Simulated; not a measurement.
## Al_i (8-fold void) (0) in a 80-atom cell of Al2O3 (R-3c)

How does the lattice of Al2O3 (R-3c) respond to Al_i (8-fold void) at charge 0, and which states lie at the filling edge? The model is a cell of 80 host atoms with 1 Al put in.

Method: plane-wave PAW DFT, PBEsol; relaxation and single points of a defect supercell.

## Step 1: Starting point

The cell holds 81 atoms: 33 Al and 48 O. Cell: a = 10.280 Å, b = 10.280 Å, c = 10.280 Å, α = 55.3°, β = 55.3°, γ = 55.3°. It derives from Al2O3 (space group R-3c). Nearest the centre at fractional (0.495, 0.496, 0.009): Al81 at 0.00 Å, Al63 at 1.93 Å, Al12 at 1.93 Å, O47 at 1.93 Å, O10 at 1.93 Å, O59 at 1.98 Å, O28 at 1.99 Å, O75 at 2.04 Å.

Coordinates:

```xyz
81
Lattice="4.7739 2.7562 8.6765 -4.7739 2.7562 8.6765 0.0000 -5.5124 8.6765" Properties=species:S:1:pos:R:3 pbc="T T T"
Al    0.0000    0.0000    8.4326
Al    0.0000    0.0000   11.0896
Al    0.0000    0.0000    1.9252
Al    0.0000    0.0000    4.5822
O     0.9268   -1.3781    5.4228
O     1.6569    0.1136    7.5920
O    -1.6569   -0.1136    5.4228
O     0.7301    1.4917    5.4228
O    -0.7301   -1.4917    7.5920
O    -0.9268    1.3781    7.5920
Al    0.0000   -2.7562   12.7708
Al    0.0000   -2.7562   15.4279
Al    0.0000   -2.7562    6.2634
Al    0.0000   -2.7562    8.9205
O     0.9268   -4.1343    9.7611
O     1.6569   -2.6426   11.9302
O    -1.6569   -2.8698    9.7611
O     0.7301   -1.2645    9.7611
O    -0.7301   -4.2479   11.9302
O    -0.9268   -1.3781   11.9302
Al   -2.3869    1.3781   12.7708
Al   -2.3869    1.3781   15.4279
Al   -2.3869    1.3781    6.2634
Al   -2.3869    1.3781    8.9205
O    -1.4601    0.0000    9.7611
O    -0.7301    1.4917   11.9302
O    -4.0438    1.2645    9.7611
O    -1.6569    2.8698    9.7611
O    -3.1170   -0.1136   11.9302
O    -3.3137    2.7562   11.9302
Al   -2.3869   -1.3781   17.1091
Al   -2.3869   -1.3781   19.7662
Al   -2.3869   -1.3781   10.6017
Al   -2.3869   -1.3781   13.2588
O    -1.4601   -2.7562   14.0994
O    -0.7301   -1.2645   16.2685
O    -4.0438   -1.4917   14.0994
O    -1.6569    0.1136   14.0994
O    -3.1170   -2.8698   16.2685
O    -3.3137    0.0000   16.2685
Al    2.3869    1.3781   12.7708
Al    2.3869    1.3781   15.4279
Al    2.3869    1.3781    6.2634
Al    2.3869    1.3781    8.9205
O     3.3137    0.0000    9.7611
O     4.0438    1.4917   11.9302
O     0.7301    1.2645    9.7611
O     3.1170    2.8698    9.7611
O     1.6569   -0.1136   11.9302
O     1.4601    2.7562   11.9302
Al    2.3869   -1.3781   17.1091
Al    2.3869   -1.3781   19.7662
Al    2.3869   -1.3781   10.6017
Al    2.3869   -1.3781   13.2588
O     3.3137   -2.7562   14.0994
O     4.0438   -1.2645   16.2685
O     0.7301   -1.4917   14.0994
O     3.1170    0.1136   14.0994
O     1.6569   -2.8698   16.2685
O     1.4601    0.0000   16.2685
Al    0.0000    2.7562   17.1091
Al    0.0000    2.7562   19.7662
Al    0.0000    2.7562   10.6017
Al    0.0000    2.7562   13.2588
O     0.9268    1.3781   14.0994
O     1.6569    2.8698   16.2685
O    -1.6569    2.6426   14.0994
O     0.7301    4.2479   14.0994
O    -0.7301    1.2645   16.2685
O    -0.9268    4.1343   16.2685
Al    0.0000    0.0000   21.4474
Al    0.0000    0.0000   24.1045
Al    0.0000    0.0000   14.9400
Al    0.0000    0.0000   17.5970
O     0.9268   -1.3781   18.4376
O     1.6569    0.1136   20.6068
O    -1.6569   -0.1136   18.4376
O     0.7301    1.4917   18.4376
O    -0.7301   -1.4917   20.6068
O    -0.9268    1.3781   20.6068
Al   -0.0052    2.6798    8.6765
```

The host's dielectric constants go in as inputs: (3.30, 3.30, 3.26) for the electrons alone, (9.72, 9.72, 11.81) with the ions, computed on the host (DFPT, PBEsol).

The cell's shortest repeat is 9.5 Å.

Spin is on, and the cell's moment is fixed at 1 μB.

## Step 2: Relaxation, PBEsol

Each atom starts 0.05 Å or so off its site in a random direction. Forces are taken at the zone centre alone. The electron count is odd, so at least one spin is unpaired; this run locks the moment at 1 μB.

q0_M1.relax/input.yaml reads:

```yaml
crystal:
  lattice:
    - [2.38693371, 1.37809682, 4.33826903]
    - [-2.38693371, 1.37809682, 4.33826903]
    - [0.0, -2.75619364, 4.33826903]
  atoms:
    - { symbol: Al, position: [0.64792089, 0.64792089, 0.64792089] }
    - { symbol: Al, position: [0.85207911, 0.85207911, 0.85207911] }
    - { symbol: Al, position: [0.14792089, 0.14792089, 0.14792089] }
    - { symbol: Al, position: [0.35207911, 0.35207911, 0.35207911] }
    - { symbol: O, position: [0.44414023, 0.05585977, 0.75] }
    - { symbol: O, position: [0.94414023, 0.25, 0.55585977] }
    - { symbol: O, position: [0.05585977, 0.75, 0.44414023] }
    - { symbol: O, position: [0.75, 0.44414023, 0.05585977] }
    - { symbol: O, position: [0.25, 0.55585977, 0.94414023] }
    - { symbol: O, position: [0.55585977, 0.94414023, 0.25] }
  supercell: [2, 2, 2]
  defects:
    - { interstitial: { symbol: Al, position: [0.494839, 0.495925, 0.009237] } }
basis:
  ecutwfc: 420
  xc_grid: 2
hamiltonian:
  xc: pbesol
kpoints:
  mp_grid: { grid: [1, 1, 1] }
magnetization:
  spin_polarized: true
  initial_magnetization: 1
  spin_locking: { lock_magnetization: hard }
scf:
  occupations: { method: fixed }
  max_iter: 60
output:
  forces: true
  charged_corrections: { epsilon: [3.3, 3.3, 3.26], static_epsilon: [9.72, 9.72, 11.81] }
relax:
  f_tol: 0.02
  max_steps: 80
  random_displacement: { amplitude: 0.05, seed: 1816 }
checkpoint:
  write: "../q0_M1.relax.run"
  compress: false
  write_wavefunctions: true
  write_every: 100000
```

Started as:

```
$ dft run input.yaml --threads 4 --pin off --max-ram 6594MiB --backend cpu --events-out ev --progress --plain --runs-dir out
```

Numbers of over 12 decimals in the logs are rounded to 6 here.

What it wrote:

```text
[... repeated set-up lines and file paths are left out, and long positions are rounded to six places ...]
Engine: dft, aarch64-unknown-linux-gnu
Pseudopotentials: kind: paw
Pseudopotential: Al, paw, valence charge 3, recommended cutoff 420 eV (normal), Al.paw
Pseudopotential: O, paw, valence charge 6, recommended cutoff 420 eV (normal), O.paw
Functional definition: PBEsol
  exchange = pbesol_x
  correlation = pbesol_c
Crystal: 81 atoms, lattice volume = 684.980 Å³
Basis set: ecut = 420 eV, 13367 PW (Γ), exchange–correlation on 144×144×144 points (8 copies of the dense FFT grid, shifted against one another)
Bands: 275, of which v1, the nominal top of the filled ones, is band 194 counted from 1 (193 counted from 0)
Symmetry: 1 space group operations
k-points: 1
Non-local potential: Al, projectors of the file, l = 0: 2, l = 1: 2, l = 2: 1
Non-local potential: O, projectors of the file, l = 0: 2, l = 1: 2, l = 2: 1
PAW form: soft (Blöchl's): semilocal exchange-correlation on the pseudo side does not see the compensation charge
PAW frozen core: Al, regenerated for the run's functional, and the local potential with it (the file was generated under x = pbe(κ = 0.804, μ = 0.219515), c = pbe(β = 0.066725))
PAW frozen core: O, regenerated for the run's functional, and the local potential with it (the file was generated under x = pbe(κ = 0.804, μ = 0.219515), c = pbe(β = 0.066725))
PAW one-centre angular grid: Al, 110 points (default); XC on 64 Gauss nodes
PAW one-centre angular grid: O, 110 points (default); XC on 64 Gauss nodes
Initial density: superposition of atomic densities (chi_scale 0.1, normalization cell, long waves kept (reshape's long-wave potential 0.21 eV rms))
Starting moments: Σ|m| = 1 μB on 81 of 81 sites
Initial wavefunctions: pseudopotential atomic-orbital guess
Functional: x = pbesol(κ = 0.804, μ = 0.123457), c = pbesol(β = 0.046)
SCF iter   1: F=—  HF=-44364.808363 eV  |F-HF|=—  |Δ(HF+E_count)|=         —  Δρ=5.84e-2 (↑5.84e-2 ↓5.75e-2)  dr2=9.31e1  dr2_m=1.48e-1  M=1.000 μB ∫|m|=1.016 μB  β_m=0.30  ethr=3.10e-3  ⟨swp⟩=5.0  Hψ=1702  notcnv=0  defer=156
preconditioner: auto → Resta (q_TF=auto, 2.481 Å⁻¹)  ε∞=3.3  [insulator: Δε(μ)=0.579 eV  Ē_g=18.265 eV  n_scr=174 (ndim 8)  ℏωp=27.9 eV  f_vac=0.000  ε∞_Penn≈3.3]
spin=Collinear: Resta preconditioning applied to the charge; magnetization (m = ρ↑ − ρ↓) channel mixes plain (no charge-response kernel on spin).
SCF iter   2: F=—  HF=-44343.794843 eV  |F-HF|=—  |Δ(HF+E_count)|=    2.10e1  Δρ=2.90e-2 (↑2.90e-2 ↓2.84e-2)  dr2=2.32e1  dr2_m=7.55e-2  M=1.000 μB ∫|m|=1.035 μB  β_m=0.43  ethr=3.10e-3  ⟨swp⟩=3.0  Hψ=927  notcnv=0  defer=158
SCF iter   3: F=—  HF=-44337.855417 eV  |F-HF|=—  |Δ(HF+E_count)|=    5.94e0  Δρ=1.34e-2 (↑1.34e-2 ↓1.23e-2)  dr2=2.87e0  dr2_m=3.72e-2  M=1.000 μB ∫|m|=1.051 μB  β_m=0.62  ethr=3.10e-3  ⟨swp⟩=3.0  Hψ=791  notcnv=0  defer=158
SCF iter   4: F=—  HF=-44337.546698 eV  |F-HF|=—  |Δ(HF+E_count)|=   3.09e-1  Δρ=9.94e-3 (↑9.94e-3 ↓6.19e-3)  dr2=1.92e0  dr2_m=5.61e-2  M=1.000 μB ∫|m|=1.059 μB  β_m=0.62  ethr=7.40e-4  ⟨swp⟩=4.5  Hψ=703  notcnv=0  defer=159
SCF iter   5: F=—  HF=-44337.333560 eV  |F-HF|=—  |Δ(HF+E_count)|=   2.13e-1  Δρ=6.57e-3 (↑6.57e-3 ↓1.94e-3)  dr2=7.51e-1  dr2_m=4.59e-2  M=1.000 μB ∫|m|=1.064 μB  β_m=0.48  ethr=4.97e-4  ⟨swp⟩=3.5  Hψ=577  notcnv=0  defer=159
SCF iter   6: F=—  HF=-44337.310317 eV  |F-HF|=—  |Δ(HF+E_count)|=   2.32e-2  Δρ=4.14e-3 (↑4.14e-3 ↓7.48e-4)  dr2=2.20e-1  dr2_m=2.49e-2  M=1.000 μB ∫|m|=1.056 μB  β_m=0.42  ethr=1.94e-4  ⟨swp⟩=3.0  Hψ=407  notcnv=0  defer=159
SCF iter   7: F=—  HF=-44337.304757 eV  |F-HF|=—  |Δ(HF+E_count)|=   5.56e-3  Δρ=2.49e-3 (↑2.49e-3 ↓4.96e-4)  dr2=7.03e-2  dr2_m=9.92e-3  M=1.000 μB ∫|m|=1.051 μB  β_m=0.71  ethr=5.69e-5  ⟨swp⟩=2.5  Hψ=401  notcnv=0  defer=159
SCF iter   8: F=—  HF=-44337.306204 eV  |F-HF|=—  |Δ(HF+E_count)|=   1.45e-3  Δρ=1.11e-3 (↑1.11e-3 ↓2.29e-4)  dr2=1.18e-2  dr2_m=2.37e-3  M=1.000 μB ∫|m|=1.051 μB  β_m=0.81  ethr=1.82e-5  ⟨swp⟩=3.0  Hψ=548  notcnv=0  defer=159
SCF iter   9: F=—  HF=-44337.307480 eV  |F-HF|=—  |Δ(HF+E_count)|=   1.28e-3  Δρ=1.14e-3 (↑1.14e-3 ↓1.38e-4)  dr2=1.31e-2  dr2_m=2.24e-3  M=1.000 μB ∫|m|=1.053 μB  β_m=0.91  ethr=3.05e-6  ⟨swp⟩=2.5  Hψ=693  notcnv=0  defer=159
SCF iter  10: F=—  HF=-44337.307920 eV  |F-HF|=—  |Δ(HF+E_count)|=   4.40e-4  Δρ=9.01e-4 (↑9.01e-4 ↓1.18e-4)  dr2=7.89e-3  dr2_m=1.51e-3  M=1.000 μB ∫|m|=1.053 μB  β_m=0.40  ethr=3.05e-6  ⟨swp⟩=2.5  Hψ=548  notcnv=0  defer=159
SCF iter  11: F=—  HF=-44337.309171 eV  |F-HF|=—  |Δ(HF+E_count)|=   1.25e-3  Δρ=1.90e-4 (↑1.90e-4 ↓1.36e-4)  dr2=6.93e-5  dr2_m=1.54e-4  M=1.000 μB ∫|m|=1.055 μB  β_m=0.40  ethr=2.04e-6  ⟨swp⟩=2.5  Hψ=848  notcnv=0  defer=159
SCF iter  12: F=—  HF=-44337.310156 eV  |F-HF|=—  |Δ(HF+E_count)|=   9.85e-4  Δρ=7.81e-5 (↑6.38e-5 ↓7.81e-5)  dr2=1.91e-4  dr2_m=1.10e-5  M=1.000 μB ∫|m|=1.066 μB  β_m=0.61  ethr=1.79e-8  ⟨swp⟩=4.5  Hψ=1279  notcnv=0  defer=159
SCF iter  13: F=—  HF=-44337.310163 eV  |F-HF|=—  |Δ(HF+E_count)|=   6.57e-6  Δρ=1.59e-4 (↑1.59e-4 ↓3.20e-5)  dr2=3.71e-4  dr2_m=3.20e-5  M=1.000 μB ∫|m|=1.075 μB  β_m=0.80  ethr=1.79e-8  ⟨swp⟩=3.5  Hψ=1128  notcnv=0  defer=159
SCF iter  14: F=—  HF=-44337.310159 eV  |F-HF|=—  |Δ(HF+E_count)|=   4.27e-6  Δρ=3.46e-5 (↑3.46e-5 ↓2.22e-5)  dr2=1.30e-5  dr2_m=2.89e-6  M=1.000 μB ∫|m|=1.069 μB  β_m=0.68  ethr=1.79e-8  ⟨swp⟩=3.5  Hψ=1155  notcnv=0  defer=159
SCF iter  15: F=—  HF=-44337.310160 eV  |F-HF|=—  |Δ(HF+E_count)|=   1.81e-6  Δρ=2.11e-5 (↑2.11e-5 ↓9.28e-6)  dr2=5.45e-6  dr2_m=8.67e-7  M=1.000 μB ∫|m|=1.069 μB  β_m=0.80  ethr=2.58e-9  ⟨swp⟩=4.0  Hψ=1332  notcnv=0
SCF iter  16: F=—  HF=-44337.310161 eV  |F-HF|=—  |Δ(HF+E_count)|=   2.95e-7  Δρ=5.20e-6 (↑5.20e-6 ↓3.55e-6)  dr2=3.05e-7  dr2_m=6.50e-8  M=1.000 μB ∫|m|=1.069 μB  β_m=0.89  ethr=1.41e-9  ⟨swp⟩=3.5  Hψ=1237  notcnv=0
SCF iter  17: F=-44337.310161 eV  HF=-44337.310161 eV  |F-HF|=4.54e-9  |Δ(HF+E_count)|=   7.03e-8  Δρ=1.16e-6 (↑1.12e-6 ↓1.16e-6)  dr2=1.80e-8  dr2_m=2.53e-9  M=1.000 μB ∫|m|=1.069 μB  ethr=7.87e-11  ⟨swp⟩=3.0  Hψ=1091  notcnv=0
SCF 1 converged in 17 iterations: F = -44337.310161 eV  dr2 = 1.80e-8
  greatest PAW one-centre occupation: 0.873 electrons in one spin orbital (limit 2), on the O atom at site 46 (counted from 0), in its partial waves of l = 0
relax step   1: F+E_penalty+E_count = -44337.31016071 eV  Δ(F+E_penalty+E_count) = +0.000e0 eV  max|allowed force component| = 1.153e1 eV/Å  Δτ_max = 0.0000 Å  (17 SCF iters, dr2 threshold 1.00e-5 eV, accepted)
[... the SCF cycles and remarks between the steps are left out from here to the last step ...]
relax step   2: F+E_penalty+E_count = -44340.99364071 eV  Δ(F+E_penalty+E_count) = -3.683e0 eV  max|allowed force component| = 5.969e0 eV/Å  Δτ_max = 0.1517 Å  (9 SCF iters, dr2 threshold 1.00e-4 eV, accepted)
relax step   3: F+E_penalty+E_count = -44343.41081673 eV  Δ(F+E_penalty+E_count) = -2.417e0 eV  max|allowed force component| = 2.676e0 eV/Å  Δτ_max = 0.2000 Å  (7 SCF iters, dr2 threshold 1.00e-4 eV, accepted)
relax step   4: F+E_penalty+E_count = -44344.00242856 eV  Δ(F+E_penalty+E_count) = -5.916e-1 eV  max|allowed force component| = 1.217e0 eV/Å  Δτ_max = 0.2000 Å  (6 SCF iters, dr2 threshold 1.00e-4 eV, accepted)
relax step   5: F+E_penalty+E_count = -44344.04300606 eV  Δ(F+E_penalty+E_count) = -4.058e-2 eV  max|allowed force component| = 1.932e0 eV/Å  Δτ_max = 0.1879 Å  (6 SCF iters, dr2 threshold 1.00e-4 eV, accepted)
relax step   6: F+E_penalty+E_count = -44344.17190869 eV  Δ(F+E_penalty+E_count) = -1.289e-1 eV  max|allowed force component| = 4.819e-1 eV/Å  Δτ_max = 0.1235 Å  (6 SCF iters, dr2 threshold 1.00e-4 eV, accepted)
relax step   7: F+E_penalty+E_count = -44344.22260496 eV  Δ(F+E_penalty+E_count) = -5.070e-2 eV  max|allowed force component| = 3.116e-1 eV/Å  Δτ_max = 0.0792 Å  (8 SCF iters, dr2 threshold 1.45e-5 eV, accepted)
relax step   8: F+E_penalty+E_count = -44344.24931964 eV  Δ(F+E_penalty+E_count) = -2.671e-2 eV  max|allowed force component| = 6.501e-2 eV/Å  Δτ_max = 0.0343 Å  (6 SCF iters, dr2 threshold 6.07e-6 eV, accepted)
relax step   9: F+E_penalty+E_count = -44344.25065670 eV  Δ(F+E_penalty+E_count) = -1.337e-3 eV  max|allowed force component| = 2.783e-2 eV/Å  Δτ_max = 0.0195 Å  (6 SCF iters, accepted)
SCF iter   1: F=—  HF=-44344.250350 eV  |F-HF|=—  |Δ(HF+E_count)|=         —  Δρ=8.03e-5 (↑7.84e-5 ↓8.03e-5)  dr2=1.62e-4  dr2_m=7.11e-7  M=1.000 μB ∫|m|=1.042 μB  β_m=0.30  ethr=2.96e-7  ⟨swp⟩=5.0  Hψ=1077  notcnv=0  defer=159
SCF iter   2: F=—  HF=-44344.250318 eV  |F-HF|=—  |Δ(HF+E_count)|=   3.29e-5  Δρ=5.64e-5 (↑5.55e-5 ↓5.64e-5)  dr2=7.90e-5  dr2_m=3.64e-7  M=1.000 μB ∫|m|=1.042 μB  β_m=0.64  ethr=4.19e-8  ⟨swp⟩=1.0  Hψ=566  notcnv=0  defer=153
SCF iter   3: F=—  HF=-44344.250877 eV  |F-HF|=—  |Δ(HF+E_count)|=   5.59e-4  Δρ=1.29e-5 (↑1.21e-5 ↓1.29e-5)  dr2=2.96e-6  dr2_m=1.68e-8  M=1.000 μB ∫|m|=1.042 μB  β_m=0.60  ethr=2.04e-8  ⟨swp⟩=2.0  Hψ=740  notcnv=0  defer=153
SCF iter   4: F=—  HF=-44344.250876 eV  |F-HF|=—  |Δ(HF+E_count)|=   5.79e-7  Δρ=4.28e-6 (↑4.28e-6 ↓4.18e-6)  dr2=2.75e-7  dr2_m=1.63e-9  M=1.000 μB ∫|m|=1.042 μB  β_m=0.77  ethr=7.64e-10  ⟨swp⟩=3.0  Hψ=701  notcnv=0  defer=153
SCF iter   5: F=-44344.250876 eV  HF=-44344.250876 eV  |F-HF|=2.22e-8  |Δ(HF+E_count)|=   2.92e-8  Δρ=1.20e-6 (↑1.12e-6 ↓1.20e-6)  dr2=2.98e-8  dr2_m=1.53e-10  M=1.000 μB ∫|m|=1.042 μB  ethr=2.58e-11  ⟨swp⟩=4.0  Hψ=1333  notcnv=0
SCF 10 converged in 5 iterations: F = -44344.250876 eV  dr2 = 2.98e-8
relax step  10: F+E_penalty+E_count = -44344.25087622 eV  Δ(F+E_penalty+E_count) = -2.195e-4 eV  max|allowed force component| = 6.337e-3 eV/Å  Δτ_max = 0.0026 Å  (5 SCF iters, accepted)
NSCF: frozen V_eff on 1 k-points
the band table was solved once a step of the walk had ended and its energy, with any forces and stress, was formed, with the checks that follow a solve (2820 applications of the Hamiltonian). They found nothing against the state; [...]
SCF converged after 5 iterations
Magnetization: 1.0000 μB (194.0000 up, 193.0000 down)
Absolute magnetization: 1.0444 μB (∫|ρ↑−ρ↓|, with the PAW one-centre terms)
Spin contamination: 0.0004 ħ² per cell (⟨S²⟩ above its minimum at these occupations)
Per-site moments (μB) at R_I (Å): [(0.00297118, 0.734523), (0.00416936, 0.757398), (0.00352416, 0.759067), [... 78 left out ...]
Free energy (F): -44344.250876 eV
Harris-Foulkes:  -44344.250876 eV  (|F-HF|=2.22e-8)
Internal energy: -44344.250876 eV  (E = F + TS)
E sigma→0 (E₀):  -44344.250876 eV
Fermi energy:    13.960400 (↑ 13.960400, ↓ 12.727868) eV
--- Per-component energies (eV) ---
  E_band       = 559.242135
  E_kinetic    = 9495.842617
  E_local      = -15832.265374  (includes V_loc(G=0)·N_el)
  E_nonlocal   = 2634.871889
  E_hartree    = 5862.321401
  E_xc         = -4901.759138
  E_vxc        = -5589.804461  (∫ρ·V_xc dr)
  E_paw        = -22354.660244  (= ΣΔE_a)
  E_vpaw       = -1874.165493  (= ΣTr[D̂ρ^β])
  E_aug_tail   = 0.121019  (compensation charges beyond the density's cutoff)
  E_ewald      = -19251.048454
  E_core_change = 2.325407  (= ΣΔE_core)
  E_smearing   = -0.000000  (= −TS)
  E_closure    = 0.000000  (closes the sum)
  Σ components = -44344.250876   (vs F -44344.250876, Δ=0.00e0)
--- Forces (eV/Å), atoms counted from 1 ---
  atom   1  Al     0.00040136     0.00071209     0.00243857
  atom   2  Al    -0.00088110    -0.00122613     0.00071976
  [... 7 atoms left out ...]
  atom  10  O     -0.00176322    -0.00345407     0.00096354
  [... 1 atom left out ...]
  atom  12  Al    -0.00341773     0.00090616    -0.00590357
  [... 15 atoms left out ...]
  atom  28  O     -0.00315491    -0.00432902    -0.00384504
  [... 7 atoms left out ...]
  atom  36  O      0.00135220    -0.00079140    -0.00144248
  [... 10 atoms left out ...]
  atom  47  O      0.00420998    -0.00209954    -0.00321679
  [... 11 atoms left out ...]
  atom  59  O      0.00194877    -0.00125493     0.00018640
  [... 3 atoms left out ...]
  atom  63  Al    -0.00144269     0.00257994     0.00633626
  [... 11 atoms left out ...]
  atom  75  O     -0.00034867    -0.00298953     0.00072426
  [... 5 atoms left out ...]
  atom  81  Al     0.00065804     0.00090648     0.00408841
  max |Σ_I F_I| component: 5.19e-5 eV/Å
--- Band table (eV) ---
  k-point 0 ↑: bands = ["-11.5130", "-10.6712", "-10.5293", "-10.4553", [... 267 left out ...] "20.6284", "20.6455", "20.6464", "20.7866"]
  k-point 0 ↓: bands = ["-11.4977", "-10.6559", "-10.5170", "-10.4418", [... 267 left out ...] "20.6662", "20.6811", "20.6819", "20.8230"]
--- Relaxed structure (10 steps of the walk, 10 accepted, 0 SCFs on fresh bases) ---
  F+E_penalty+E_count = -44344.25087622 eV   max|allowed force component| = 6.337e-3 eV/Å
  atoms:
    - { symbol: Al, position: [0.316615, 0.317517, 0.335982] }
    - { symbol: Al, position: [0.421568, 0.429879, 0.428708] }
    [... 7 atoms left out ...]
    - { symbol: O, position: [0.248857, 0.474265, 0.160936] }
    [... 1 atom left out ...]
    - { symbol: Al, position: [0.408140, 0.407827, 0.908345] }
    [... 15 atoms left out ...]
    - { symbol: O, position: [0.383285, 0.701972, 0.031349] }
    [... 7 atoms left out ...]
    - { symbol: O, position: [0.473968, 0.660567, 0.749347] }
    [... 10 atoms left out ...]
    - { symbol: O, position: [0.530641, 0.383459, 0.202427] }
    [... 11 atoms left out ...]
    - { symbol: O, position: [0.660317, 0.248714, 0.974732] }
    [... 3 atoms left out ...]
    - { symbol: Al, position: [0.584693, 0.584757, 0.085361] }
    [... 11 atoms left out ...]
    - { symbol: O, position: [0.701695, 0.530793, 0.883964] }
    [... 5 atoms left out ...]
    - { symbol: Al, position: [0.491519, 0.492171, -0.007318] }
```

Wall time 99 s (4 threads of Arm Neoverse V2, shared host); peak memory 1.4 GiB.

The steps of the relaxation:

```tsv
step	energy less that of the first step (eV)	largest force component (eV/Å)
1	0.0000	11.5293
2	-3.6835	5.9685
3	-6.1007	2.6757
4	-6.6923	1.2166
5	-6.7328	1.9321
6	-6.8617	0.4819
7	-6.9124	0.3116
8	-6.9392	0.0650
9	-6.9405	0.0278
10	-6.9407	0.0063
```

The atoms that moved most (Å, from the sites as typed, ahead of the random displacement, the mean shift of all atoms taken out):

```tsv
atom	dx	dy	dz	length
Al12	0.002	0.000	-0.468	0.468
O10	-0.149	-0.270	0.077	0.318
O59	0.309	0.005	0.075	0.318
O36	-0.160	0.263	0.076	0.317
Al63	0.000	-0.001	0.284	0.284
Al11	0.000	-0.001	-0.224	0.224
Al81	0.003	0.074	-0.206	0.219
O75	-0.110	-0.095	-0.076	0.164
```

The largest force component ends at 0.0063 eV/Å, within the tolerance of 0.02 eV/Å. The energy fell by 6.94 eV, counted from the randomly displaced start.

Neighbours of Al81 at the end:

```tsv
atom	distance (Å)
O28	1.947
O47	1.948
O75	1.949
O10	2.122
O36	2.126
O59	2.128
Al12	2.187
Al63	2.416
```

(Continued in part 2 of 2.)

[Logs are printed without paths, hosts, clocks, repeated set-up lines and the standing remarks that a program may print on its own settings, such as how far it seeks lower states.]

[Hosts, paths, dates, database ids (printed as entryN), source tags and the programs' standing remarks are cut or masked in the printed files.]

[A defect's name tells the site on which it was built; relaxed atoms can leave that site.]

[For some hosts the program warned that the k-mesh of the response run may be too coarse for force constants and the static dielectric constant; such warnings are not shown here.]
